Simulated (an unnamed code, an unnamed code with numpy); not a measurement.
# Band extrema and thermoelectric coefficients of MgO, part 2 of 2

How do electrons and holes move in MgO? Find the band edges, their curvature and the transport coefficients against doping.

unnamed code; DFT PBEsol, scalar-relativistic, plane waves, norm-conserving pseudopotentials.

So far, gap on the ground-state mesh (eV): step 2 (a first look on a coarse mesh) 2.94; step 3 (relaxation) 3.16; step 4 (tight relaxation) 3.17. The relaxed cell has a = 2.909, c = 2.657 Å (conventional setting).

**5. Bands over the whole zone**

Transport needs the bands over the whole zone. They are solved at fixed density on 18×18×18 points, with empty bands.

The input, input.yaml:

```yaml
crystal:
  lattice:
    - [2.9085993938, -2.858e-07, 0.0]
    - [-1.4542994494, 2.5189211074, 0.0]
    - [0.0, 0.0, 2.6567696513]
  atoms:
    - { symbol: Mg, position: [0.0, 0.0, 0.0] }
    - { symbol: O, position: [0.3333333333, 0.6666666667, 0.5] }
kpoints:
  mp_grid: { grid: [9, 9, 8] }
  band_path:
    path:
      - [[0.0, 0.0, 0.0], [0.5, 0.0, 0.0], [0.33333333, 0.33333333, 0.0], [0.0, 0.0, 0.0], [0.0, 0.0, 0.5], [0.5, 0.0, 0.5], [0.33333333, 0.33333333, 0.5], [0.0, 0.0, 0.5]]
      - [[0.5, 0.0, 0.5], [0.5, 0.0, 0.0]]
      - [[0.33333333, 0.33333333, 0.5], [0.33333333, 0.33333333, 0.0]]
    npoints: 8
hamiltonian:
  xc: pbesol
  pseudopotentials: { kind: nc }
scf:
  occupations: { method: gaussian, width: 0.01 }
  n_extra_bands: 8
output:
  eigenvalues: true
  boltztrap: { nscf_kmesh: [18, 18, 18] }
checkpoint:
  read: start.run
  write: ck
  compress: false
  write_wavefunctions: false
  write_every: 100000
```

Launch:

```bash
$ dft run input.yaml --threads 4 --pin off --max-ram 9216MiB --backend cpu --events-out ev --progress --plain --runs-dir out
```

Numbers of over 12 decimals in the logs are rounded to 6 here.

The log of the run:

```text
Warning: checkpoint.read: basis.xc_grid differs: saved 2, current 1 (points along each axis for each point of the dense box; where the key is left out runs that use forces, runs that use the stress, dielectric runs by a finite field, finite-displacement phonons, runs of phonons.displacement_patterns under a GGA or a meta-GGA, phonons by method: dfpt, dielectric runs by the response, runs on support functions, runs on [...]
[...]
Crystal: 2 atoms, lattice volume = 19.465 Å³
Basis set: ecut = 1142.878222 eV, 1695 PW (Γ)
Bands: 16, of which v1, the nominal top of the filled ones, is band 8 counted from 1 (7 counted from 0)
Symmetry: 12 space group operations
[...]
k-points: 60 of 648 (time reversal used)
[...]
SCF iter   2: F=-2064.993279 eV  HF=-2064.993279 eV  |F-HF|=3.40e-10  |Δ(HF+E_count)|=   1.79e-8  Δρ=2.71e-6  dr2=4.52e-10  ethr=3.94e-12  ⟨swp⟩=5.3  Hψ=3215  notcnv=0
SCF 1 converged in 2 iterations: F = -2064.993279 eV  dr2 = 4.52e-10
NSCF: frozen V_eff on 75 k-points
[...]
SCF converged after 2 iterations
Free energy (F): -2064.993279 eV
[...]
Internal energy: -2064.993279 eV  (E = F + TS)
E sigma→0 (E₀):  -2064.993279 eV
Fermi energy:    9.656740 eV
[...]
--- Band table (eV; the first three rows and the last of 60) ---
  k-point 0: bands = [... 4 lower, -9.3809, 7.4669, 7.4669, 7.6560, 11.2402, 19.9965, 23.8497, 23.8497, ... 4 higher]
  k-point 1: bands = [... 4 lower, -9.2313, 6.5397, 7.5388, 7.5388, 12.0884, 20.1379, 24.0557, 24.0557, ... 4 higher]
  k-point 2: bands = [... 4 lower, -8.8414, 4.6489, 7.7180, 7.7180, 13.5316, 19.8516, 24.6493, 24.6493, ... 4 higher]
  k-point 59: bands = [... 4 lower, -7.3480, 4.4574, 5.5039, 5.5062, 14.3807, 18.8238, 21.7233, 22.9250, ... 4 higher]
```

The job ended after 8.9 s (4 threads of Arm Neoverse V1, shared host; peak memory 0.46 GiB).

This step gave:

```
free energy : -2064.9933 eV
```

Electronic bands along the path, in eV, zero at the Fermi level of the run; v1 is the highest filled band, c1 the lowest empty one:

| point | v3 | v2 | v1 | c1 |
| --- | --- | --- | --- | --- |
| Γ | -2.19 | -2.19 | -2.00 | 1.58 |
| halfway | -4.82 | -2.58 | -1.82 | 3.93 |
| M | -6.62 | -2.93 | -1.63 | 5.07 |
| halfway | -6.29 | -3.91 | -1.61 | 6.05 |
| K | -5.39 | -5.38 | -1.58 | 6.93 |
| halfway | -5.09 | -3.02 | -1.78 | 4.54 |
| Γ | -2.19 | -2.19 | -2.00 | 1.58 |
| halfway | -5.01 | -1.94 | -1.94 | 3.88 |
| A | -7.11 | -1.67 | -1.67 | 6.86 |
| halfway | -6.34 | -3.54 | -2.07 | 5.91 |
| L | -5.41 | -5.05 | -2.43 | 4.23 |
| halfway | -5.32 | -4.81 | -3.09 | 4.47 |
| H | -5.20 | -4.15 | -4.15 | 4.72 |
| halfway | -6.13 | -3.77 | -2.39 | 5.61 |
| A | -7.11 | -1.67 | -1.67 | 6.86 |
| jump to L | -5.41 | -5.05 | -2.43 | 4.23 |
| halfway | -5.93 | -3.73 | -2.69 | 5.41 |
| M | -6.62 | -2.93 | -1.63 | 5.07 |
| jump to H | -5.20 | -4.15 | -4.15 | 4.72 |
| halfway | -4.84 | -4.81 | -3.58 | 6.04 |
| K | -5.39 | -5.38 | -1.58 | 6.93 |

The electronic bands as a text plot (rows in eV):

```
    6.8 |         +++            ++++             +++          ++
    6.2 |        +   +                           +           ++
    5.6 |       +     +         +    +          +      ++
    5.1 |     ++                              ++      +  ++++
    4.5 |    +         +       +      ++++++++       +
    3.9 |   +           +     +
    3.3 |  +                 +
    2.7 | +              +
    2.1 |+                + +
    1.5 |                  +
    0.9 |
    0.3 |
   -0.3 |
   -0.9 |
   -1.5 |    **********         ***                **     *     *
   -2.1 |****          *********  *****          ***     *     *
   -2.7 |* *****        ***         *  ***     ** *  ******   *
   -3.3 | *     *     ** *           *    *   *  *      *
   -3.8 |  *     *           *             * *  *      *     *
   -4.4 |         *  *  *             *    *****      *    **
   -5.0 |   *       *  *      *        *******       *     *****
   -5.6 |    *    *****        *      ****    **     **         *
   -6.2 |     *  *                   *          *      **
   -6.8 |      **               *****            ****    **
         Γ     M   K       Γ     A      L   H      A|L   M|H    K
```

The path shows an indirect gap of 3.17 eV (valence top at K, conduction bottom at Γ). The least direct gap is 3.58 eV.

**6. Effective masses**

Central differences along 13 directions give the curvature at each extremum. Two step lengths are used, which the caption names.

input.yaml, the sections that differ from step 5:

```yaml
kpoints:
  mp_grid: { grid: [9, 9, 8] }
output:
  eigenvalues: true
  eigenstates:
    kpoints:
      - [0.0, 0.0, 0.0]
      - [0.003703344, -0.001851672, 0.0]
      - [0.0, 0.00320719, 0.0]
      - [0.0, 0.0, 0.003382704]
      - [0.002618659, 0.000958496, 0.0]
      - [0.00261866, -0.003577155, 0.0]
      - [0.002618659, -0.00130933, 0.002391933]
      - [0.002618659, -0.00130933, -0.002391933]
      [... 151 more points cut here ...]
# crystal, hamiltonian, scf, checkpoint: as in step 5
```

The log of the run:

```text
[...]
Crystal: 2 atoms, lattice volume = 19.465 Å³
Basis set: ecut = 1142.878222 eV, 1695 PW (Γ)
Bands: 16, of which v1, the nominal top of the filled ones, is band 8 counted from 1 (7 counted from 0)
Symmetry: 12 space group operations
[...]
k-points: 60 of 648 (time reversal used)
[...]
SCF iter   2: F=-2064.993279 eV  HF=-2064.993279 eV  |F-HF|=3.40e-10  |Δ(HF+E_count)|=   1.79e-8  Δρ=2.71e-6  dr2=4.52e-10  ethr=3.94e-12  ⟨swp⟩=5.3  Hψ=3215  notcnv=0
SCF 1 converged in 2 iterations: F = -2064.993279 eV  dr2 = 4.52e-10
[...]
SCF converged after 2 iterations
Free energy (F): -2064.993279 eV
[...]
Internal energy: -2064.993279 eV  (E = F + TS)
E sigma→0 (E₀):  -2064.993279 eV
Fermi energy:    9.656740 eV
[...]
--- Band table (eV; the first three rows and the last of 60) ---
  k-point 0: bands = [... 4 lower, -9.3809, 7.4669, 7.4669, 7.6560, 11.2402, 19.9965, 23.8497, 23.8497, ... 4 higher]
  k-point 1: bands = [... 4 lower, -9.2313, 6.5397, 7.5388, 7.5388, 12.0884, 20.1379, 24.0557, 24.0557, ... 4 higher]
  k-point 2: bands = [... 4 lower, -8.8414, 4.6489, 7.7180, 7.7180, 13.5316, 19.8516, 24.6493, 24.6493, ... 4 higher]
  k-point 59: bands = [... 4 lower, -7.3480, 4.4574, 5.5039, 5.5062, 14.3807, 18.8238, 21.7233, 22.9250, ... 4 higher]
```

It took 4.4 s on 4 threads; peak memory 0.34 GiB; 17 s of CPU time.

This step gave:

```
gap                             : 3.167 eV
least direct gap at the extrema : 3.584 eV
```

Principal masses from central differences at 0.008 and 0.03 1/Å; none where several bands meet, where no mass tensor could be fitted or where the gap at the point is too small for a parabola. Band extrema:

| band | point | k1 | k2 | k3 | valleys in the zone | degeneracy | E - E_VBM (eV) | direct gap there (eV) | m1 (m_e) | m2 (m_e) | m3 (m_e) | DOS mass of one valley (m_e) | conductivity mass (m_e) | non-parabolicity (1/eV) |
| --- | --- | --- | --- | --- | --- | --- | --- | --- | --- | --- | --- | --- | --- | --- |
| conduction | Γ | 0 | 0 | 0 | 1 | 1 | 3.167 | 3.584 | 0.292 | 0.311 | 0.311 | 0.305 | 0.305 | - |
| valence | K | 0.3333 | 0.3333 | 0 | 2 | 1 | 0 | 8.518 | 0.463 | 11.9 | 11.9 | 4.03 | 1.29 | - |
| valence | A | 0 | 0 | -0.5 | 1 | 2 | -0.0864 | 8.534 | - | - | - | - | - | - |

Cartesian directions of the cell. Directional masses, by row:

| band | point | branch from the edge | offset from the edge (eV) | m along 100 (m_e) | m along 010 (m_e) | m along 001 (m_e) | m along 110 (m_e) | m along 101 (m_e) | m along 011 (m_e) | m along 111 (m_e) |
| --- | --- | --- | --- | --- | --- | --- | --- | --- | --- | --- |
| conduction | Γ | 1 | 0 | 0.311 | 0.311 | 0.292 | 0.311 | 0.301 | 0.301 | 0.305 |
| valence | K | 1 | 0 | 11.9 | 11.9 | 0.463 | 11.9 | 0.892 | 0.892 | 1.29 |
| valence | A | 1 | 0 | 2.88 | 2.89 | 3.9 | 2.88 | 3.3 | 3.32 | 3.15 |
| valence | A | 2 | 0 | 0.537 | 0.537 | 3.9 | 0.536 | 0.942 | 0.941 | 0.752 |

Band alignment, in eV, zero at the valence-band maximum:

|  | energy (eV) |
| --- | --- |
| conduction Γ | 3.17 |
| valence K | 0.00 |
| valence A | -0.09 |
| valence A | -0.09 |

The refined gap is 3.167 eV, within a few meV of the value on the ground-state mesh.

**7. Boltzmann transport at constant relaxation time**

The bands are interpolated by star functions and summed on a fine mesh. With rigid bands and one relaxation time τ, the Seebeck coefficient is free of τ and the conductivities scale with it.

This step: DFT PBEsol, scalar-relativistic, plane waves, norm-conserving pseudopotentials (unnamed code with numpy post-processing).

This step gave:

```yaml
hole_density_of_states_mass_at_300_k: 7.32 m_e, all valleys
electron_density_of_states_mass_at_300_k: 0.31 m_e, all valleys; rough where light
gap_used: 3.167 eV
```

Rigid bands, constant relaxation time; rows that the mesh does not resolve are left out; y agrees with x. Transport, by row, the first 40 of 46 rows:

| T (K) | doping (cm^-3, + holes) | mu - E_VBM (eV) | S x (uV/K) | S z (uV/K) | sigma/tau x (1/(Ω m s)) | sigma/tau z (1/(Ω m s)) | kappa_e/tau x (W/(m K s)) | kappa_e/tau z (W/(m K s)) | S² sigma/tau x (W/(m K² s)) | S² sigma/tau z (W/(m K² s)) | R_H, B along z (cm³/C) | Lorenz number (1e-8 V²/K²) | conductivity mass (m_e) | minority/majority carriers | mean S with tau ~ 1/DOS (uV/K) |
| --- | --- | --- | --- | --- | --- | --- | --- | --- | --- | --- | --- | --- | --- | --- | --- |
| 300 | -1.00e21 | 4.097 | -10.4 | -11.7 | 5.72e19 | 6.14e19 | 4.15e14 | 4.45e14 | 6.14e9 | 8.47e9 | -0.00624 | 2.42 | 0.481 | 7.40e-70 | -2.6 |
| 300 | -3.00e20 | 3.635 | -23 | -22.8 | 2.12e19 | 2.24e19 | 1.52e14 | 1.64e14 | 1.12e10 | 1.16e10 | -0.0207 | 2.41 | 0.391 | 1.40e-61 | -12.7 |
| 300 | -1.00e20 | 3.405 | -44.5 | -45 | 7.89e18 | 8.38e18 | 5.53e13 | 5.88e13 | 1.56e10 | 1.70e10 | -0.0623 | 2.34 | 0.35 | 3.20e-57 | -25.3 |
| 300 | -3.00e19 | 3.273 | -91.7 | -91.6 | 2.51e18 | 2.68e18 | 1.65e13 | 1.75e13 | 2.11e10 | 2.25e10 | -0.209 | 2.19 | 0.33 | 1.70e-54 | -64.9 |
| 300 | -3.00e18 | 3.164 | -251.4 | -250.4 | 2.60e17 | 2.80e17 | 1.48e12 | 1.59e12 | 1.64e10 | 1.75e10 | -2.09 | 1.9 | 0.317 | 1.20e-51 | -211.2 |
| 300 | -1.00e18 | 3.131 | -342.4 | -341.5 | 8.70e16 | 9.36e16 | 4.88e11 | 5.22e11 | 1.02e10 | 1.09e10 | -6.28 | 1.87 | 0.316 | 1.30e-50 | -300 |
| 300 | -1.00e17 | 3.07 | -539 | -538.4 | 8.71e15 | 9.37e15 | 4.85e10 | 5.17e10 | 2.53e9 | 2.72e9 | -62.8 | 1.85 | 0.316 | 1.30e-48 | -495.7 |
| 300 | 1.00e17 | 0.2201 | 967.7 | 955.7 | 2.11e14 | 6.20e15 | 1.47e9 | 3.21e10 | 1.98e8 | 5.66e9 | 98.8 | 1.76 | 1.28 | 1.40e-48 | 908.8 |
| 300 | 1.00e18 | 0.1605 | 769.3 | 757.3 | 2.11e15 | 6.20e16 | 1.47e10 | 3.21e11 | 1.25e9 | 3.56e10 | 9.88 | 1.76 | 1.28 | 1.40e-50 | 710.4 |
| 300 | 3.00e18 | 0.1321 | 674.6 | 662.6 | 6.34e15 | 1.86e17 | 4.41e10 | 9.63e11 | 2.89e9 | 8.17e10 | 3.3 | 1.76 | 1.28 | 1.50e-51 | 615.8 |
| 300 | 1.00e19 | 0.1008 | 571.1 | 559 | 2.11e16 | 6.20e17 | 1.47e11 | 3.21e12 | 6.89e9 | 1.94e11 | 0.992 | 1.76 | 1.28 | 1.30e-52 | 512.3 |
| 300 | 3.00e19 | 0.0721 | 476.9 | 464.6 | 6.34e16 | 1.86e18 | 4.42e11 | 9.64e12 | 1.44e10 | 4.01e11 | 0.333 | 1.77 | 1.28 | 1.50e-53 | 418.4 |
| 300 | 1.00e20 | 0.0398 | 375 | 361.8 | 2.11e17 | 6.20e18 | 1.48e12 | 3.22e13 | 2.97e10 | 8.12e11 | 0.103 | 1.77 | 1.28 | 1.30e-54 | 317.3 |
| 300 | 3.00e20 | 0.0081 | 285.2 | 269.6 | 6.34e17 | 1.86e19 | 4.50e12 | 9.69e13 | 5.16e10 | 1.35e12 | 0.037 | 1.78 | 1.28 | 1.20e-55 | 229.5 |
| 300 | 1.00e21 | -0.0341 | 196.6 | 172.7 | 2.14e18 | 6.19e19 | 1.57e13 | 3.29e14 | 8.28e10 | 1.85e12 | 0.0147 | 1.82 | 1.28 | 7.30e-57 | 144.7 |
| 600 | -1.00e21 | 4.093 | -22.7 | -23.2 | 5.69e19 | 6.10e19 | 8.24e14 | 8.85e14 | 2.94e10 | 3.28e10 | -0.00627 | 2.42 | 0.484 | 6.00e-35 | -6.6 |
| 600 | -3.00e20 | 3.63 | -45.3 | -45.5 | 2.10e19 | 2.23e19 | 2.95e14 | 3.14e14 | 4.32e10 | 4.61e10 | -0.0209 | 2.34 | 0.394 | 1.60e-30 | -22.7 |
| 600 | -1.00e20 | 3.395 | -85.9 | -85.8 | 7.76e18 | 8.25e18 | 1.02e14 | 1.08e14 | 5.72e10 | 6.07e10 | -0.0626 | 2.19 | 0.356 | 4.40e-28 | -54.7 |
| 600 | -3.00e19 | 3.252 | -157.9 | -157.5 | 2.45e18 | 2.61e18 | 2.94e13 | 3.14e13 | 6.11e10 | 6.48e10 | -0.209 | 2 | 0.337 | 2.30e-26 | -119.3 |
| 600 | -1.00e19 | 3.169 | -240.6 | -240.1 | 8.32e17 | 8.88e17 | 9.51e12 | 1.01e13 | 4.82e10 | 5.12e10 | -0.627 | 1.9 | 0.331 | 3.50e-25 | -198.1 |
| 600 | -3.00e18 | 3.097 | -339.8 | -339.2 | 2.51e17 | 2.69e17 | 2.81e12 | 3.00e12 | 2.90e10 | 3.09e10 | -2.09 | 1.86 | 0.329 | 4.70e-24 | -295.4 |
| 600 | -1.00e18 | 3.037 | -433.2 | -432.5 | 8.39e16 | 8.98e16 | 9.32e11 | 9.95e11 | 1.57e10 | 1.68e10 | -6.27 | 1.85 | 0.328 | 4.40e-23 | -388.1 |
| 600 | -1.00e17 | 2.917 | -631 | -630.3 | 8.40e15 | 8.98e15 | 9.30e10 | 9.93e10 | 3.34e9 | 3.57e9 | -62.7 | 1.84 | 0.328 | 4.60e-21 | -585.6 |
| 600 | 1.00e17 | 0.4953 | 1078 | 1029 | 2.61e14 | 5.92e15 | 3.55e9 | 5.43e10 | 3.03e8 | 6.28e9 | 283 | 1.59 | 1.31 | 4.60e-21 | 1002 |
| 600 | 1.00e18 | 0.3762 | 879.9 | 831 | 2.61e15 | 5.92e16 | 3.55e10 | 5.43e11 | 2.02e9 | 4.09e10 | 28.3 | 1.59 | 1.31 | 4.60e-23 | 803.9 |
| 600 | 3.00e18 | 0.3194 | 785.2 | 736.3 | 7.83e15 | 1.78e17 | 1.07e11 | 1.63e12 | 4.83e9 | 9.64e10 | 9.43 | 1.59 | 1.31 | 5.10e-24 | 709.2 |
| 600 | 1.00e19 | 0.2571 | 681.5 | 632.6 | 2.61e16 | 5.92e17 | 3.55e11 | 5.43e12 | 1.21e10 | 2.37e11 | 2.83 | 1.59 | 1.31 | 4.60e-25 | 605.6 |
| 600 | 3.00e19 | 0.2 | 587 | 537.9 | 7.84e16 | 1.78e18 | 1.07e12 | 1.63e13 | 2.70e10 | 5.14e11 | 0.945 | 1.59 | 1.31 | 5.00e-26 | 511.1 |
| 600 | 1.00e20 | 0.1369 | 483.6 | 434.4 | 2.62e17 | 5.92e18 | 3.56e12 | 5.45e13 | 6.13e10 | 1.12e12 | 0.285 | 1.59 | 1.31 | 4.50e-27 | 408 |
| 600 | 3.00e20 | 0.0777 | 390 | 340.2 | 7.94e17 | 1.77e19 | 1.08e13 | 1.64e14 | 1.21e11 | 2.05e12 | 0.0968 | 1.61 | 1.31 | 4.70e-28 | 315 |
| 600 | 1.00e21 | 0.0068 | 289.4 | 238.2 | 2.74e18 | 5.85e19 | 3.67e13 | 5.58e14 | 2.29e11 | 3.32e12 | 0.0306 | 1.65 | 1.32 | 3.60e-29 | 216.6 |
| 900 | -3.00e20 | 3.62 | -67.2 | -67.4 | 2.07e19 | 2.20e19 | 4.21e14 | 4.49e14 | 9.36e10 | 1.00e11 | -0.0209 | 2.26 | 0.399 | 4.60e-20 | -35.1 |
| 900 | -1.00e20 | 3.378 | -121.3 | -121.3 | 7.60e18 | 8.08e18 | 1.42e14 | 1.51e14 | 1.12e11 | 1.19e11 | -0.0627 | 2.07 | 0.363 | 3.20e-18 | -82.3 |
| 900 | -3.00e19 | 3.217 | -204.6 | -204.3 | 2.38e18 | 2.54e18 | 4.13e13 | 4.40e13 | 9.97e10 | 1.06e11 | -0.209 | 1.93 | 0.347 | 8.40e-17 | -160.2 |
| 900 | -1.00e19 | 3.111 | -292.3 | -291.9 | 8.05e17 | 8.58e17 | 1.35e13 | 1.44e13 | 6.88e10 | 7.32e10 | -0.627 | 1.87 | 0.342 | 9.90e-16 | -245.7 |
| 900 | -3.00e18 | 3.01 | -393.5 | -393.1 | 2.43e17 | 2.59e17 | 4.03e12 | 4.30e12 | 3.76e10 | 4.00e10 | -2.09 | 1.85 | 0.341 | 1.20e-14 | -345.9 |
| 900 | -1.00e18 | 2.922 | -487.5 | -487 | 8.11e16 | 8.65e16 | 1.34e12 | 1.43e12 | 1.93e10 | 2.05e10 | -6.28 | 1.84 | 0.34 | 1.10e-13 | -439.6 |
| 900 | -1.00e17 | 2.743 | -685.5 | -685.1 | 8.11e15 | 8.66e15 | 1.34e11 | 1.43e11 | 3.81e9 | 4.06e9 | -62.8 | 1.84 | 0.34 | 1.10e-11 | -637.5 |
| 900 | 1.00e17 | 0.7884 | 1130 | 1070 | 3.19e14 | 5.60e15 | 6.21e9 | 7.32e10 | 4.08e8 | 6.41e9 | 334 | 1.53 | 1.36 | 1.10e-11 | 1050 |
| 900 | 1.00e18 | 0.6098 | 931.3 | 871.2 | 3.19e15 | 5.60e16 | 6.21e10 | 7.32e11 | 2.77e9 | 4.25e10 | 33.4 | 1.53 | 1.36 | 1.10e-13 | 851.5 |

Mean of the diagonal. Table of Seebeck coefficient by p-type doping:

| p-type doping (cm^-3) | 300 K (μV/K) | 600 K (μV/K) | 900 K (μV/K) |
| --- | --- | --- | --- |
| 1.0e17 | 964 | 1062 | 1110 |
| 1.0e18 | 765 | 864 | 911 |
| 3.0e18 | 671 | 769 | 817 |
| 1.0e19 | 567 | 665 | 713 |
| 3.0e19 | 473 | 571 | 618 |
| 1.0e20 | 371 | 467 | 514 |
| 3.0e20 | 280 | 373 | 420 |
| 1.0e21 | 189 | 272 | 317 |

The density of states has structure finer than the step of the table below, so its rows give means over 0.25 eV, whole bins alone (the curve runs from -1.5 to 4.66 eV). Peaks (eV: height): -0.940: 2.14.

The density of states by energy, zero at the valence-band maximum; means over each step:

energy (eV), density of states (states/eV/cell) and a bar:
```
    -1.25       1.85 ############################
    -1.00       1.96 ##############################
    -0.75       1.74 ###########################
    -0.50       1.37 #####################
    -0.25       1.11 #################
     0.00       0.33 #####
     0.25       0.00 
     0.50       0.00 
     0.75       0.00 
     1.00       0.00 
     1.25       0.00 
     1.50       0.00 
     1.75       0.00 
     2.00       0.00 
     2.25       0.00 
     2.50       0.00 
     2.75       0.00 
     3.00       0.00 
     3.25       0.01 
     3.50       0.02 
     3.75       0.02 
     4.00       0.03 #
     4.25       0.05 #
     4.50       0.06 #
```

Settings: bands on 18×18×18 points, 2332 star functions (5 a point), sums on 105×105×99; no shift of the gap.

The thermal density-of-states mass of electrons, 0.31 mₑ, agrees with 0.30 mₑ from the curvature and the valley count.

**8. What came out**

* gap: 3.167 eV, indirect
* valence-band maximum: K
* conduction-band minimum: Γ
* electron masses (mₑ): 0.292, 0.311, 0.311
* hole masses (mₑ): 0.463, 11.9, 11.9
* hole valleys: 2
* Seebeck coefficient at 300 K, p-type 1e19 cm⁻³ (x, y, z): 571, 571, 559 µV/K

What this shows: MgO has an indirect gap of 3.17 eV at this level, from K to Γ, with conductivity masses of 0.30 mₑ (from the curvature) for electrons and 1.3 mₑ for holes. The conduction valley is nearly isotropic. At 1e20 cm⁻³ and 300 K the power factor over τ is larger for holes, by a factor of 18; equal relaxation times are assumed, which favours heavy bands. Between 1e17 and 1e18 cm⁻³ the Seebeck coefficient of holes falls by 198 µV/K, the (k/e) ln 10 = 198 µV/K a decade of a non-degenerate gas. Semilocal functionals usually give gaps that are too small, and light masses that are too light along with them.

[Launcher and loader lines and one remark on files are left out of these logs.]

[Logs are printed without paths, hosts, clocks, repeated set-up lines and the standing remarks that a program may print on its own settings, such as how far it seeks lower states.]

[Hosts, paths, dates, database ids (printed as entryN), source tags and the programs' standing remarks are cut or masked in the printed files.]
